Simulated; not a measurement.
# SiC (P6_3mc): B_i (void), q = −1, part 2 of 2

How does the lattice of SiC (P6_3mc) respond to B_i (void) at charge −1, and which states lie at the filling edge? The model is a cell of 108 host atoms with 1 B put in.

Plane-wave PAW DFT, r2SCAN; relaxation and single points of a defect supercell at fixed charge in a uniform background.

So far: Starting point; Relaxing the atoms, r2SCAN.

**3. Levels and charges at this geometry**

Level of this step: plane-wave PAW DFT, r2SCAN; single point of a charged defect supercell on the structure relaxed with r2SCAN; PAW set soft_1.

The relaxed structure is kept and the sampling changed to a 2×2×2 shifted mesh. This run also reports how far each state near the gap is spread.

The sampling is now a 2×2×2 shifted mesh.

The input, qm1.point/input.yaml:

```yaml
crystal:
  checkpoint: "../qm1.relax.run"
  host: checkpoint
total_charge: -1
basis:
  ecutwfc: 500
  xc_grid: 2
hamiltonian:
  xc: r2scan
  pseudopotentials: { kind: paw, paw: { folder: soft_1 } }
kpoints:
  mp_grid: { grid: [2, 2, 2], shift: [0.5, 0.5, 0.5] }
scf:
  occupations: { method: fermi_dirac, width: 0.01 }
  max_iter: 80
output:
  forces: true
  eigenvalues: true
  charged_corrections:
    epsilon: [7.09, 7.09, 7.35]
    static_epsilon: [10.43, 10.43, 10.95]
    defect_position: [0.111111, 0.222222, 0.437048]
  eigenstates: { localisation: true }
  populations: true
  band_densities: [{ bands: [v1, v1] }, { bands: [c1, c1] }]
  write_density: true
  write_potential: true
  volumetric_format: npy
  elf: true
checkpoint:
  read: "../qm1.relax.run"
  write: "../qm1.point.run"
  compress: false
  write_wavefunctions: false
  write_every: 100000
```

Run with:

```bash
$ dft run input.yaml --threads 4 --pin off --max-ram 15073MiB --backend cpu --events-out ev --progress --plain --runs-dir out
```

Numbers of over 12 decimals in the logs are rounded to 6 here.

What it wrote:

```text
[...]
crystal.checkpoint: the structure is that of <dir>, a `relax` run, at its step 8: its result, under r2scan at a charge of -1 e; 109 atoms read, 0 with a starting moment; crystal.structure_sha256 for this input is
[...]
Crystal: 109 atoms, lattice volume = 1116.095 Å³
Basis set: ecut = 500 eV, 28399 PW (Γ), exchange–correlation on 144×144×240 points (8 copies of the dense FFT grid, shifted against one another)
Bands: 327, of which v1, the nominal top of the filled ones, is band 218 counted from 1 (217 counted from 0)
Symmetry: 1 space group operations
[...]
k-points: 4 of 8 (time reversal used)
[...]
SCF iter   8: F=-48269.626539 eV  HF=-48269.626539 eV  |F-HF|=3.93e-10  |Δ(HF+E_count)|=   2.52e-9  Δρ=5.80e-7  dr2=4.17e-9  dr2_τ=2.23e-10  ethr=2.29e-11  ⟨swp⟩=12.8  Hψ=8382  notcnv=0
SCF 1 converged in 8 iterations: F = -48269.626539 eV  dr2 = 4.17e-9
[...]
SCF converged after 8 iterations
Free energy (F): -48269.626539 eV
[...]
Internal energy: -48269.626516 eV  (E = F + TS)
E sigma→0 (E₀):  -48269.626528 eV
Entropy (-TS):   -0.000023 eV (-0.000 meV/atom)
Fermi energy:    12.168824 eV
[...]
--- Forces (eV/Å), atoms counted from 1 ---
  atom   1  Si     0.06071060    -0.02565791     0.05344323
  atom   2  Si    -0.29475639     0.19866857     0.21051126
  [... 2 atoms left out ...]
  atom   5  Si     0.07937168     0.02458244    -0.07346737
  [... 2 atoms left out ...]
  atom   8  C      0.15385804     0.03108316     0.07281695
  [... 2 atoms left out ...]
  atom  11  C     -0.00236053     0.00764933     0.04369118
  [... 5 atoms left out ...]
  atom  17  Si     0.05479878    -0.05192372    -0.01617714
  [... 2 atoms left out ...]
  atom  20  C      0.15773499    -0.07910831     0.02400667
  [... 2 atoms left out ...]
  atom  23  C      0.01499088     0.02786574    -0.08034614
  [... 29 atoms left out ...]
  atom  53  Si    -0.00378376    -0.07602841    -0.07650188
  [... 2 atoms left out ...]
  atom  56  C      0.12240629    -0.05642244     0.05138148
  [... 26 atoms left out ...]
  atom  83  C     -0.01239712     0.04156995    -0.08921340
  [... 25 atoms left out ...]
  atom 109  B      0.10430439    -0.07802822    -0.14213166
  max |Σ_I F_I| component: 3.04e-2 eV/Å
[...]
F Makov-Payne    = n/a  (the rows are of the electrons' constant alone; dft place-levels tells what screens the charge)
[...]
--- Band table (eV) ---
[...]
[... further k-points left out ...]
--- Löwdin populations: 109 sites ---
  site symbol       q [e]
     0     Si      2.9401
     1     Si      2.8696
  [... 2 atoms left out ...]
     4     Si      2.9212
  [... 2 atoms left out ...]
     7      C      4.8765
  [... 2 atoms left out ...]
    10      C      4.9839
  [... 5 atoms left out ...]
    16     Si      2.9198
  [... 2 atoms left out ...]
    19      C      4.8701
  [... 2 atoms left out ...]
    22      C      4.9869
  [... 29 atoms left out ...]
    52     Si      2.9202
  [... 2 atoms left out ...]
    55      C      4.8749
  [... 26 atoms left out ...]
    82      C      4.9873
  [... 25 atoms left out ...]
   108      B      3.2541
  spilling = 0.010998 (of n_electrons = 436.000000)
--- Band densities, each state counted as filled ---
  window                                       electrons  max residual (eV)  cut levels
  bands: [v1, v1]                               2.000000             2.9e-9           0
  bands: [c1, c1]                               2.000000             2.7e-4           0
```

The job ended after 3.6 min (4 threads of Arm Neoverse V2, shared host; peak memory 8.1 GiB).

In the SCF lines HF is the Harris–Foulkes energy and dr2 the Hartree energy of the density residual, in eV; the loop may stop once dr2 is under the threshold and the program's other checks hold. Hψ counts applications of the Hamiltonian.

Under r2SCAN at a 2×2×2 shifted mesh the largest force component on this structure is 0.51 eV/Å, so it isn't at rest in these settings.

From eigenstates.tsv, first k-point; energies on the run's zero. The participation number counts the atoms that a state is spread over, of 109; bands count from 0.

| spin | band | energy (eV) | occupation | participation | largest share on | share |
| --- | --- | --- | --- | --- | --- | --- |
| both | 212 | 8.924 | 2.00 | 73.5 | C79 | 0.03 |
| both | 213 | 8.972 | 2.00 | 71.0 | C33 | 0.03 |
| both | 214 | 9.071 | 2.00 | 72.4 | C48 | 0.02 |
| both | 215 | 9.184 | 2.00 | 77.3 | C93 | 0.02 |
| both | 216 | 10.690 | 2.00 | 11.0 | B109 | 0.26 |
| both | 217 | 12.076 | 2.00 | 67.1 | Si98 | 0.03 |
| both | 218 | 12.348 | 0.00 | 84.3 | Si86 | 0.02 |
| both | 219 | 12.524 | 0.00 | 83.6 | Si99 | 0.02 |
| both | 220 | 12.657 | 0.00 | 86.4 | Si39 | 0.02 |
| both | 221 | 12.940 | 0.00 | 99.2 | Si14 | 0.02 |
| both | 222 | 13.241 | 0.00 | 53.4 | B109 | 0.07 |

Under r2SCAN at the first k-point of a 2×2×2 shifted mesh, the highest filled state is spread over 67 of 109 atoms, and the lowest empty one, 0.27 eV above it, is spread over 84 of 109 atoms.

Valence electrons by atom (Löwdin), nearest atoms first, with the excess over far atoms of the same element, which can also hold differences between inequivalent host sites (the log counts sites from 0):

| atom | distance from the centre (Å) | electrons | excess |
| --- | --- | --- | --- |
| B109 | 0.49 | 3.254 | - |
| C56 | 1.91 | 4.875 | -0.110 |
| C8 | 1.93 | 4.876 | -0.108 |
| Si53 | 1.96 | 2.920 | -0.031 |
| Si5 | 1.96 | 2.921 | -0.030 |
| C20 | 1.97 | 4.870 | -0.115 |
| Si17 | 1.97 | 2.920 | -0.031 |
| C11 | 2.43 | 4.984 | -0.001 |

Smooth density of the highest filled band in the ac plane at fractional y = 0.222, through the centre, with atoms of Si and C and B within 0.45 Å of it.

Ten steps, logarithmic in the rise over the least value, from '_' (0.00 × 1e-2 Å⁻³) to '@' (1.80 × 1e-2 Å⁻³), each cell a mean:
```
++==....--==++++==--::..--++**####**==::..::==++****
--::........::::::::::::--==++++++==--..__..::----==
..........__........::::::::........................
::::............::::::..::------::::::::....::::..::
--::..__..........::::..::--====------::....::::::::
::::::::::..______..--==--::::----::::::--::::..::::
::--====--....____::++**++--....::..::--====--......
..::::::::::::--::::::--::::......::..::::::::::....
..______..::======--::......::::----::..__..::----::
________..::------::..______....::....______....::..
::..______..::::::..________::----::..________..::--
..____........::------::::..::----::..........::----
----::--====--::----------======----::::::::::------
**##**######++----::::::--==******++--::..::--==++**
**%%@@@@@@##++++++==------==++##**++--::----==++++++
**%%@@@@%%****############**++====++++****######**==
++##%%%%##++--**%%@@@@@@@@%%##==--**####%%%%%%%%**==
++########++----**%%@@@@@@%%**--::++**%%%%%%%%**==--
**##%%%%##**++--==##%%@@%%##++======**##%%##**==::==
******++++******####****++----==++++++++++++++++==++
****++--++####%%%%%%##==--==++==++****++--++********
++++++====++********++++++==----==++++++====++++++++
==********==------==**####**--::::--==++**##++--::::
++++++++****++==--==++++**********++==--==**++++++++
```
Columns run along a (9.2 Å), rows up along c (15.1 Å). Atoms in or near the plane, at fractional coordinates: Si at (0.11, 0.83), Si at (0.11, 0.17), C at (0.11, 0.71), C at (0.11, 0.04), Si at (0.45, 0.83), Si at (0.44, 0.17), C at (0.45, 0.71), C at (0.45, 0.04), Si at (0.78, 0.83), Si at (0.78, 0.17), C at (0.78, 0.71), C at (0.78, 0.04), B at (0.11, 0.40).

Smooth density of the lowest empty band in the ac plane at fractional y = 0.222, through the centre, with atoms of Si and C and B within 0.45 Å of it.

Values in units of 1e-3 Å⁻³, 13 rows by 16 columns, each cell a mean:
```
0.7 0.4 0.6 1.7 3.0 2.1 0.8 0.5 0.3 0.3 0.8 0.8 0.8 1.3 2.1 1.7
0.9 1.3 1.5 1.3 0.5 0.9 1.7 2.0 1.4 0.4 0.5 1.4 2.4 2.3 1.1 0.5
1.6 1.0 1.7 3.0 2.4 2.0 1.2 1.1 2.3 1.7 1.2 1.0 0.7 2.3 2.6 1.8
1.3 2.2 2.7 1.7 1.3 1.3 2.5 2.5 1.9 1.1 0.9 2.2 3.9 2.7 1.1 1.2
4.8 2.4 0.6 1.5 3.7 4.2 3.5 1.4 1.3 5.0 6.0 3.9 2.2 0.7 2.5 5.7
2.4 0.8 0.4 0.8 0.9 0.9 1.0 0.6 0.7 1.4 1.6 1.3 0.8 0.5 0.9 2.6
1.8 2.2 1.4 1.3 1.1 1.0 2.0 2.5 2.5 1.2 1.2 3.2 3.7 3.6 2.2 0.7
3.0 6.8 4.4 2.3 2.8 1.8 0.9 0.8 0.6 0.8 1.5 1.4 1.3 1.4 1.9 1.7
0.9 4.1 4.4 2.6 1.8 0.8 0.7 1.1 1.3 1.3 0.8 1.8 2.8 2.5 2.5 2.5
2.1 5.1 5.1 2.2 0.6 0.4 0.8 1.2 0.9 0.5 1.3 4.0 5.8 3.5 0.9 0.6
2.0 2.4 2.1 0.7 0.8 1.0 0.7 0.6 1.8 2.2 1.9 1.9 2.1 1.5 2.6 2.7
2.9 1.4 1.6 0.7 0.2 0.3 0.7 0.9 2.2 2.8 2.4 1.6 1.2 1.5 2.5 3.2
0.6 1.7 2.1 0.8 1.4 1.4 1.4 1.3 0.7 0.4 0.6 2.3 3.1 1.1 0.7 0.9
```
Columns run along a (9.2 Å), rows up along c (15.1 Å). Atoms in or near the plane, at fractional coordinates: Si at (0.11, 0.83), Si at (0.11, 0.17), C at (0.11, 0.71), C at (0.11, 0.04), Si at (0.45, 0.83), Si at (0.44, 0.17), C at (0.45, 0.71), C at (0.45, 0.04), Si at (0.78, 0.83), Si at (0.78, 0.17), C at (0.78, 0.71), C at (0.78, 0.04), B at (0.11, 0.40).

Electrostatic potential energy in the ac plane at fractional y = 0.222, through the centre, with atoms of Si and C and B within 0.45 Å of it. With pseudopotentials it is smooth inside the atoms' cores, unlike the true potential.

Values in eV, 13 rows by 16 columns, each cell a mean:
```
  9  11  11   9   6   8  11  11  10   7   7  10  11  11   8   6
  3 -10 -10   4   9   7  -7 -10  -2   9   9  -2 -10  -7   8   9
  1 -12 -12   2  11   6 -11 -11  -6  10   9  -6 -11 -11   7  11
  6 -21 -19   6   8   8 -12 -23   0   8   9  -2 -24 -10   8   8
  8   4   5   7   2   6   6   3   8   3   4   8   3   7   5   2
 11  13  12  10   8  10  13  13  12   8   9  12  13  12   9   8
  6  11  11   6  -1   5  11  12   9   2   3   9  12  11   4  -1
  2 -22 -18   5   8  10  12  13  12   9  10  12  13  12  10   8
  6   2   4   6   2   5  10  11   8   1   3  10  11  10   4   2
 10   9   9  10   9  10   9   9  10   9  10  10   9   9   9   9
 -2 -15 -16   0   9   4 -16 -14  -8   8   8 -11 -13 -15   6   9
  5 -10  -9   7  11   9  -5 -11   2  11  11   0 -12  -4  10  11
  4 -23 -20   5   4   5 -13 -25  -2   5   5  -4 -26 -11   6   4
```
Columns run along a (9.2 Å; values clipped at the 3rd and 97th percentile), rows up along c (15.1 Å). Atoms in or near the plane, at fractional coordinates: Si at (0.11, 0.83), Si at (0.11, 0.17), C at (0.11, 0.71), C at (0.11, 0.04), Si at (0.45, 0.83), Si at (0.44, 0.17), C at (0.45, 0.71), C at (0.45, 0.04), Si at (0.78, 0.83), Si at (0.78, 0.17), C at (0.78, 0.71), C at (0.78, 0.04), B at (0.11, 0.40).

From the caveats of place-levels on the r2SCAN run of this state at a 2×2×2 shifted mesh, each cut to its opening words:

- charge −1: it parts from the run at its places by a charge that spreads by about 3.2 Å along one vector (1.4 Å or more is wide), by its potential at epsilon [7.09, 7.09, [...]
- charge −1: a band-filling correction moves a carrier to the host's band edge, which changes its energy by -0.215 eV
- charge −1: its alignment with the host at atomic sites is doubtful: the mean over the far sites moves by -0.1817 eV from their farther parts to their nearer, more than [...]
- charge −1: the host's ions (past the first shell or, of a walk that freed a part, those that it held) aren't shown at rest: they stand up to 0.062 Å off their sites, 2.09 [...]
- charge −1: its sublattices stand up to 0.0449 Å off the host's, which by the two runs' forces adds about +0.04 eV to its energy against the host's, and moves the band [...]

**4. Summary of results**

```json
{"charge": "−1", "total moment": "none, the run has no spin polarisation", "energy gained in the first finished relaxation of this state as set up": "5.36 eV, from the start as set up", "largest displacement from the places given at the start": "0.49 Å", "neighbours of B109": "C 1.75, C 1.75, C 1.76, Si 2.21, Si 2.21, Si 2.23, Si 2.23, Si 2.26, Si 2.26 Å", "highest filled state at the first k-point": "spread over 67 of 109 atoms", "lowest empty state at the first k-point": "0.27 eV above it, spread over 84 of 109 atoms"}
```

At charge −1 the cell relaxes by 5.36 eV from its start (a figure that depends in part on that start) in its first finished relaxation; after the last one (r2SCAN) atoms stand up to 0.49 Å from the places given at the start; at the first k-point the highest filled state is spread over 67 of 109 atoms and the lowest empty one lies 0.27 eV above it. place-levels (r2SCAN) holds charge −1 at 0 μB (lowest) and 2 μB (0.19 eV over the lowest), and puts (0/−1) at 2.43 eV (with band filling) above the valence top, with a gap of 2.37 eV. The energy fell by 5.365 eV from the randomly displaced start; against the sites as typed, B109 ends farthest off, by 0.49 Å, once the mean shift is taken out. Against a neutral run at the same places, place-levels reads the difference in charge as wide (3.25 Å where it is widest against the cell, wide from 1.39 Å); the carrier so read can be that of either run. Under r2SCAN at a 2×2×2 shifted mesh, the place-levels run that reads this state adds a band-filling term of -0.21 eV, which it does where it finds carriers beyond a band edge of the host. What this leaves open: r2SCAN makes the gap too small and tends to spread out bound carriers; force components of up to 0.51 eV/Å remain in a run at the final settings.

[Logs are printed without paths, hosts, clocks, repeated set-up lines and the standing remarks that a program may print on its own settings, such as how far it seeks lower states.]

[Hosts, paths, dates, database ids (printed as entryN), source tags and the programs' standing remarks are cut or masked in the printed files.]

[A defect's name tells the site on which it was built; relaxed atoms can leave that site.]

[For some hosts the program warned that the k-mesh of the response run may be too coarse for force constants and the static dielectric constant; such warnings are not shown here.]
